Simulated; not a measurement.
# Meshes and cutoff for the phonons of MgO (P6_3mc)

Wanted: convergence of the phonons of MgO (P6_3mc) against cost.

Main program and level: unnamed code; DFT PBEsol, scalar-relativistic, plane waves, PAW; PAW set soft_1.

Most raw output is cut from this account.

### Step 1. Set-up

It takes space group P6_3mc (No. 186, hexagonal). The conventional cell has a = 3.305 Å, b = 3.305 Å, c = 5.013 Å, α = 90.00°, β = 90.00°, γ = 120.00°. Nearest to Mg lie 4 O at 1.98 to 1.99 Å. Nearest to O lie 4 Mg at 1.98 to 1.99 Å. Farther neighbours and most contacts between anions are not listed.

### Step 2. Relaxing to small forces for the phonons

Phonons need a cell at rest on their own settings, so the relaxation is repeated with tight tolerances on forces and stress, using the mesh and the filling of the phonon run that follows.

input.yaml reads:

```yaml
crystal:
  lattice:
    - [3.3047862489, 0.0, 0.0]
    - [-1.6523931245, 2.8620288456, 0.0]
    - [0.0, 0.0, 5.0133672488]
  atoms:
    - { symbol: Mg, position: [0.3333333333, 0.6666666667, 0.0034136906] }
    - { symbol: Mg, position: [0.6666666667, 0.3333333333, 0.5034136906] }
    - { symbol: O, position: [0.3333333333, 0.6666666667, 0.4011863094] }
    - { symbol: O, position: [0.6666666667, 0.3333333333, 0.9011863094] }
kpoints:
  mp_grid: { grid: [9, 9, 6] }
hamiltonian:
  xc: pbesol
  pseudopotentials: { kind: paw, paw: { folder: soft_1 }, xc_functional: pbe }
scf:
  occupations: { method: fixed }
output:
  forces: true
  stress: true
  eigenvalues: true
  write_density: true
  write_potential: true
  elf: true
  volumetric_format: npy
relax:
  adjacent_minimum: "off"
  f_tol: 0.001
  max_steps: 60
  cell: { stress_tol: 0.01 }
```

Launch:

```console
> dft run input.yaml --threads 4 --pin off --max-ram 16384MiB --backend cpu --events-out ev --progress --plain --runs-dir out
```

Wall time 9.6 s (4 threads of Arm Neoverse V1, shared host); peak memory 0.37 GiB.

Step by step:

| step | energy less that of the first step (eV) | largest force component (eV/Å) | pressure (GPa) | volume (Å³) |
| --- | --- | --- | --- | --- |
| 1 | 0.0000 | 0.0012 | 0.01 | 47.42 |
| 2 | 0.0000 | 0.0015 | 0.01 | 47.42 |
| 3 | 0.0000 | 0.0011 | 0.00 | 47.43 |
| 4 | 0.0000 | 0.0006 | -0.01 | 47.44 |
| 5 | 0.0000 | 0.0000 | 0.00 | 47.43 |
| 6* | 0.0000 | 0.0000 | 0.00 | 47.43 |
| 7 | 0.0000 | 0.0000 | 0.00 | 47.44 |
| 8* | 0.0000 | 0.0001 | 0.00 | 47.44 |

Relaxation steps marked * repeat the geometry before them on a plane-wave basis chosen anew for their cell, so energy and pressure can jump there.

Forces are held to the 12 operations that the run works with; a distortion that breaks them can't arise in this run.

| conventional cell, symmetrised | before | after | change |
| --- | --- | --- | --- |
| a (Å) | 3.305 | 3.303 | -0.0 % |
| b (Å) | 3.305 | 3.303 | -0.0 % |
| c (Å) | 5.013 | 5.020 | +0.1 % |
| volume (Å³/atom) | 11.85 | 11.86 | +0.0 % |

Final coordinates:

```xyz
4
Lattice="3.3033 0.0000 0.0000 -1.6516 2.8607 0.0000 0.0000 0.0000 5.0201" Properties=species:S:1:pos:R:3 pbc="T T T"
Mg    0.0000    1.9071    0.0186
Mg    1.6516    0.9536    2.5287
O     0.0000    1.9071    2.0125
O     1.6516    0.9536    4.5226
```

This step gave:

| Property | Result |
| --- | --- |
| pressure | -4.76e-6 GPa |
| gap on the k-mesh | 3.360 eV |
| volume per atom | 11.86 Å³ |
| direct gap on mesh | 3.360 eV |

Electrostatic potential energy in the ac plane at fractional y = 0.333, with atoms of Mg and O within 0.2 Å of it. With pseudopotentials it is smooth inside the atoms' cores, unlike the true potential.

Values in eV, 21 rows by 14 columns, each cell a mean:
```
  6   4   3   3   5   6   3 -15 -28 -34 -32 -23  -5   6
  6   5   4   5   6   7   0 -20 -32 -42 -38 -27  -9   6
  8   7   6   6   8   8   2 -17 -30 -37 -34 -25  -6   7
  9   8   8   8   9   9   7  -5 -22 -28 -26 -14   2   9
  9   9   9   9   9   9   9   7   0  -7  -4   4   8   9
  9   9   9   9   9   9   8   7   5   5   5   6   7   8
  8   9   9   9   9   7   6   3  -1  -4  -3   1   4   7
  7   9   9   9   8   6   2  -7 -20 -29 -25 -13  -2   4
  6   8   9   9   7   4  -5 -25 -51 -63 -60 -39 -14   1
  6   8   9   9   7   3 -11 -40 -63 -66 -66 -55 -24  -2
  6   8   9   9   7   3 -10 -40 -63 -66 -66 -55 -24  -2
  7   8   9   9   8   4  -5 -26 -51 -64 -59 -40 -14   1
  8   9   9   9   8   6   2  -8 -22 -33 -29 -15  -2   4
  9  10  10  10   9   8   6   3  -1  -5  -3   1   4   7
  9  10  10  10  10   9   7   6   5   4   4   5   7   8
  9   9   9   9   9   9   9   8   7   7   7   8   8   9
  9   8   8   8   8   9   9   9   9   9   9   9   9   9
  7   6   6   6   7   8   9  10  10  10  10  10   9   9
  6   5   4   4   5   7   9   9  10  10  10  10   9   8
  5   3   2   3   4   6   8   8   6   2   4   7   8   7
  5   3   1   2   4   6   7   1 -13 -20 -17  -6   5   7
```
Columns run along a (3.3 Å; values clipped at the 3rd and 97th percentile), rows up along c (5.0 Å). Atoms in or near the plane, at fractional coordinates: Mg at (0.67, 0.50), O at (0.67, 0.90).

ELF in the ac plane at fractional y = 0.333, with atoms of Mg and O within 0.2 Å of it. It is the smooth field of the valence electrons, not physical close to the nuclei.

Ten even steps from '_' (0.01) to '@' (0.83):
```
--________..++%%@@@@%%####@@@@@@%%
++..______::**@@@@@@**====##@@@@%%
++::______--**@@@@@@**--==##@@@@%%
++::______--**%%@@@@%%####%%@@@@%%
++::______--**%%@@@@@@@@@@@@@@@@##
--..______::==##%%@@@@@@@@@@@@%%**
::________..::==**##%%%%%%%%##**==
____________....::::::::::::::::..
__________________________________
__....::....______..::----::..____
__::--==--::____..--==----==::____
..==++**++--..__::==::....----..__
::**####**++..__::--::....----..__
--####%%##**::__..----..::----..__
++##%%%%####==____--==----==::__..
++##%%%%####==..__..::----::____::
++########**++::________________--
++********++==::______________..--
--==++++++==--..______________..::
::----==--::....________________..
__..........__________....________
________________..::::----::....__
______________..--==++****++==::..
____________..==**##%%%%%%%%##++--
..__________::**%%@@@@@@@@@@@@##++
::________..==##@@@@@@@@@@@@@@@@##
```
Columns run along a (3.3 Å), rows up along c (5.0 Å). Atoms in or near the plane, at fractional coordinates: Mg at (0.67, 0.50), O at (0.67, 0.90).

Valence density in the ac plane at fractional y = 0.333, with atoms of Mg and O within 0.2 Å of it. It is the smooth field of the valence electrons, not physical close to the nuclei.

Values in e/Å³, 21 rows by 14 columns, each cell a mean:
```
 0  0  0  0  0  0  1  2  4  6  5  3  1  1
 0  0  0  0  0  0  1  3  5  8  7  4  2  1
 0  0  0  0  0  0  1  2  5  7  6  3  1  1
 0  0  0  0  0  0  1  1  3  4  3  2  1  0
 0  0  0  0  0  0  0  1  1  1  1  1  0  0
 0  0  0  0  0  0  0  0  0  1  1  0  0  0
 0  0  0  0  0  0  0  0  0  0  0  0  0  0
 0  0  0  0  0  0  0  0  1  2  1  1  0  0
 0  0  0  0  0  0  0  1  6 11  9  3  1  0
 0  0  0  0  0  0  0  4 13 24 19  8  1  0
 0  0  0  0  0  0  0  4 13 23 19  8  1  0
 0  0  0  0  0  0  0  2  6 12 10  4  1  0
 0  0  0  0  0  0  0  0  1  2  2  1  0  0
 0  0  0  0  0  0  0  0  0  0  0  0  0  0
 0  0  0  0  0  0  0  0  0  0  0  0  0  0
 0  0  0  0  0  0  0  0  0  0  0  0  0  0
 0  0  0  0  0  0  0  0  0  0  0  0  0  0
 0  0  0  0  0  0  0  0  0  0  0  0  0  0
 0  0  0  0  0  0  0  0  0  0  0  0  0  0
 0  0  0  0  0  0  0  0  1  1  1  1  0  0
 0  0  0  0  0  0  1  1  2  2  2  1  1  0
```
Columns run along a (3.3 Å), rows up along c (5.0 Å). Atoms in or near the plane, at fractional coordinates: Mg at (0.67, 0.50), O at (0.67, 0.90).

The largest force component left is 0.050 meV/Å and the pressure is 0.000 GPa, within the tolerances set. The cell now holds 11.86 Å³/atom.

### Step 3. The dispersion

Stability and thermal properties need the whole zone. Linear response on a 3×3×2 q mesh gives force constants as far as a supercell of that size would, and the tensors from the zone-centre run are typed in so that the long-range dipole term is interpolated apart.

input.yaml reads:

```yaml
crystal:
  lattice:
    - [3.3032685815, 0.0, 0.0]
    - [-1.6516342908, 2.8607145071, 0.0]
    - [0.0, 0.0, 5.0201178045]
  atoms:
    - { symbol: Mg, position: [0.3333333333, 0.6666666667, 0.0037098154] }
    - { symbol: Mg, position: [0.6666666667, 0.3333333333, 0.5037098154] }
    - { symbol: O, position: [0.3333333333, 0.6666666667, 0.4008901846] }
    - { symbol: O, position: [0.6666666667, 0.3333333333, 0.9008901846] }
kpoints:
  mp_grid: { grid: [9, 9, 6] }
hamiltonian:
  xc: pbesol
  pseudopotentials: { kind: paw, paw: { folder: soft_1 }, xc_functional: pbe }
scf:
  occupations: { method: fixed }
output:
  eigenvalues: true
phonons:
  method: dfpt
  qmesh: [3, 3, 2]
  temperatures: { t_max: 1000, t_step: 50 }
  qpath:
    path:
      - [[0.0, 0.0, 0.0], [0.5, 0.0, 0.0], [0.33333333, 0.33333333, 0.0], [0.0, 0.0, 0.0], [0.0, 0.0, 0.5], [0.5, 0.0, 0.5], [0.33333333, 0.33333333, 0.5], [0.0, 0.0, 0.5]]
      - [[0.5, 0.0, 0.5], [0.5, 0.0, 0.0]]
      - [[0.33333333, 0.33333333, 0.5], [0.33333333, 0.33333333, 0.0]]
    npoints: 10
  non_analytic_term:
    high_frequency_dielectric_tensor: [[3.0254, 0.0, 0.0], [0.0, 3.0254, 0.0], [0.0, 0.0, 3.1358]]
    born_effective_charges:
      - { species: Mg, tensor: [[1.7972, 0.0, 0.0], [0.0, 1.7972, 0.0], [0.0, 0.0, 1.9044]] }
      - { species: Mg, tensor: [[1.7972, 0.0, 0.0], [0.0, 1.7972, 0.0], [0.0, 0.0, 1.9044]] }
      - { species: O, tensor: [[-1.7972, 0.0, 0.0], [0.0, -1.7972, 0.0], [0.0, 0.0, -1.9044]] }
      - { species: O, tensor: [[-1.7972, 0.0, 0.0], [0.0, -1.7972, 0.0], [0.0, 0.0, -1.9044]] }
    source: "zone-centre run at this cell"
```

Elapsed: 2.9 min, on 4 threads; peak memory 0.87 GiB; 12 min of CPU time.

This step gave:

```yaml
sum_rule_residual_before_enforcement: 7.98e-5 eV/Å²
lowest_frequency_on_the_path: 0 cm⁻¹
point_group: 6mm
highest_frequency_on_the_path_or_at_a_solved_wavevector: 706.9 cm⁻¹
highest_optical_mode_at_the_zone_centre_no_lo_to_term: 519.8 cm⁻¹
lowest_optical_zone_centre_mode: 190.8 cm⁻¹
lowest_mode_on_the_q_mesh_acoustic_modes_at_gamma_apart: 125.3 cm⁻¹
```

Frequencies (cm⁻¹) solved at each irreducible wavevector; negative means imaginary. Frequencies by wavevector, by row:

| q in reciprocal lattice units | star | mode 1 | mode 2 | mode 3 | mode 4 | mode 10 | mode 11 | mode 12 |
| --- | --- | --- | --- | --- | --- | --- | --- | --- |
| 0 0 0 | 1 | 0 | 0 | 0 | 190.8 | 517.1 | 519.8 | 519.8 |
| 0 0 -0.5 | 1 | 137 | 137 | 137 | 137 | 518.1 | 617.3 | 617.3 |
| 0 0.3333 0 | 6 | 125.3 | 180.3 | 255.4 | 294.4 | 522.9 | 529.2 | 632.6 |
| 0 0.3333 -0.5 | 6 | 177.1 | 177.1 | 204.7 | 204.7 | 518 | 592.4 | 592.4 |
| 0.3333 0.3333 0 | 2 | 260.4 | 280.9 | 280.9 | 365 | 515.1 | 530.1 | 547.7 |
| 0.3333 0.3333 -0.5 | 2 | 142.8 | 142.8 | 331.3 | 331.3 | 513.5 | 539.2 | 539.2 |

Interpolated from a 3×3×2 q mesh, with the LO-TO term (at Γ the limit along the path; where Γ stands inside the path, tables give the limit on arrival). Phonon branches along the path, in cm⁻¹:

| point | branch 1 | branch 2 | branch 3 | branch 4 | branch 9 | branch 10 | branch 11 | branch 12 |
| --- | --- | --- | --- | --- | --- | --- | --- | --- |
| Γ | 0 | 0 | 0 | 191 | 517 | 517 | 520 | 707 |
| halfway | 103 | 137 | 229 | 231 | 516 | 522 | 531 | 664 |
| M | 144 | 234 | 283 | 328 | 508 | 524 | 546 | 558 |
| halfway | 202 | 247 | 310 | 332 | 518 | 521 | 538 | 551 |
| K | 260 | 281 | 281 | 365 | 515 | 515 | 530 | 548 |
| halfway | 144 | 157 | 244 | 264 | 521 | 524 | 529 | 648 |
| Γ | 0 | 0 | 0 | 191 | 517 | 517 | 520 | 707 |
| halfway | 75 | 75 | 128 | 177 | 519 | 519 | 564 | 649 |
| A | 137 | 137 | 137 | 137 | 518 | 518 | 617 | 617 |
| halfway | 182 | 182 | 184 | 184 | 518 | 518 | 612 | 612 |
| L | 172 | 172 | 224 | 224 | 517 | 517 | 541 | 541 |
| halfway | 154 | 154 | 278 | 278 | 522 | 522 | 538 | 538 |
| H | 143 | 143 | 331 | 331 | 514 | 514 | 539 | 539 |
| halfway | 173 | 173 | 217 | 217 | 521 | 521 | 603 | 603 |
| A | 137 | 137 | 137 | 137 | 518 | 518 | 617 | 617 |
| jump to L | 172 | 172 | 224 | 224 | 517 | 517 | 541 | 541 |
| halfway | 171 | 188 | 251 | 267 | 511 | 522 | 545 | 550 |
| M | 144 | 234 | 283 | 328 | 508 | 524 | 546 | 558 |
| jump to H | 143 | 143 | 331 | 331 | 514 | 514 | 539 | 539 |
| halfway | 205 | 205 | 284 | 369 | 515 | 515 | 533 | 545 |
| K | 260 | 281 | 281 | 365 | 515 | 515 | 530 | 548 |

Symmetry leaves 6 wavevectors to solve. The lowest mode among them, the acoustic zeros apart, lies at q = (0, 0.333, 0) and is real, 125 cm⁻¹.

### Step 4. Another q mesh, k-mesh 10×10×6, q mesh 2×2×1

The q mesh is changed to 2×2×1, to see how far the force constants must reach; the k mesh is 10×10×6, against 9×9×6 in the base run, so that the q mesh divides it.

Changes to input.yaml since step 3:

```diff
@@ -11,3 +11,3 @@
 kpoints:
-  mp_grid: { grid: [9, 9, 6] }
+  mp_grid: { grid: [10, 10, 6] }
 hamiltonian:
@@ -21,3 +21,3 @@
   method: dfpt
-  qmesh: [3, 3, 2]
+  qmesh: [2, 2, 1]
   temperatures: { t_max: 1000, t_step: 50 }
```

Wall time 35 s (4 threads); peak memory 0.67 GiB; 2.3 min of CPU time.

This step gave:

| Item | Value |
| --- | --- |
| sum-rule residual before enforcement | 7.70e-5 eV/Å² |
| lowest mode on the q mesh (acoustic modes at Γ apart) | 143.8 cm⁻¹ |
| highest frequency at a solved wavevector (no LO-TO term at Γ) | 557.5 cm⁻¹ |

Frequencies (cm⁻¹) solved at each irreducible wavevector; negative means imaginary. Frequencies by wavevector, by row:

| q in reciprocal lattice units | star | mode 1 | mode 2 | mode 3 | mode 4 | mode 10 | mode 11 | mode 12 |
| --- | --- | --- | --- | --- | --- | --- | --- | --- |
| 0 0 0 | 1 | 0 | 0 | 0 | 190.8 | 517.1 | 519.8 | 519.8 |
| 0 -0.5 0 | 3 | 143.8 | 234.2 | 273.3 | 328 | 524 | 542.2 | 557.5 |

### Step 5. Another k mesh, k-mesh 4×4×2, q mesh 2×2×2

The k mesh is changed to 4×4×2 on a small fixed q mesh, to find the coarsest that serves.

input.yaml, the sections that differ from step 4:

```yaml
kpoints:
  mp_grid: { grid: [4, 4, 2] }
phonons:
  method: dfpt
  dielectric: true
  rigid_motions: translations
  qmesh: [2, 2, 2]
  temperatures: { t_max: 1000, t_step: 50 }
  qpath:
    path:
      - [[0.0, 0.0, 0.0], [0.5, 0.0, 0.0], [0.33333333, 0.33333333, 0.0], [0.0, 0.0, 0.0], [0.0, 0.0, 0.5], [0.5, 0.0, 0.5], [0.33333333, 0.33333333, 0.5], [0.0, 0.0, 0.5]]
      - [[0.5, 0.0, 0.5], [0.5, 0.0, 0.0]]
      - [[0.33333333, 0.33333333, 0.5], [0.33333333, 0.33333333, 0.0]]
    npoints: 10
# crystal, hamiltonian, scf, output: as in step 4
```

Elapsed: 16 s, on 4 threads; peak memory 0.44 GiB; 59 s of CPU time.

The run finished; it serves as a test, and its numbers are not taken as the result.

### Step 6. Another k mesh, k-mesh 4×4×4, q mesh 2×2×2

The k mesh is changed to 4×4×4 on a small fixed q mesh, to find the coarsest that serves.

Changes to input.yaml since step 5:

```diff
@@ -11,3 +11,3 @@
 kpoints:
-  mp_grid: { grid: [4, 4, 2] }
+  mp_grid: { grid: [4, 4, 4] }
 hamiltonian:
```

Wall time 24 s (4 threads); peak memory 0.56 GiB.

The run finished; it serves as a test, and its numbers are not taken as the result.

### Step 7. Another k mesh, k-mesh 6×6×4, q mesh 2×2×2

The k mesh is changed to 6×6×4 on a small fixed q mesh, to find the coarsest that serves.

Changes to input.yaml since step 6:

```diff
@@ -11,3 +11,3 @@
 kpoints:
-  mp_grid: { grid: [4, 4, 4] }
+  mp_grid: { grid: [6, 6, 4] }
 hamiltonian:
```

Elapsed: 34 s, on 4 threads; peak memory 0.51 GiB.

A gap read on the k-mesh alone can miss the band edges.

The highest optical mode at the zone centre (no LO-TO term) is 519.7 cm⁻¹, -0.0 cm⁻¹ against the base run.

The log warns of the k mesh: “the force constants stand on the 6×6×4 k-mesh, whose period is 13.26 times the interband length at k = (0.0000, 0.0000, 0.0000), direct gap 3.359 eV, under 14: take them and everything formed from them as unconverged”.

(Part 1 of 2 ends here.)

[Logs are printed without paths, hosts, clocks, repeated set-up lines and the standing remarks that a program may print on its own settings, such as how far it seeks lower states.]

[Hosts, paths, dates, database ids (printed as entryN), source tags and the programs' standing remarks are cut or masked in the printed files.]
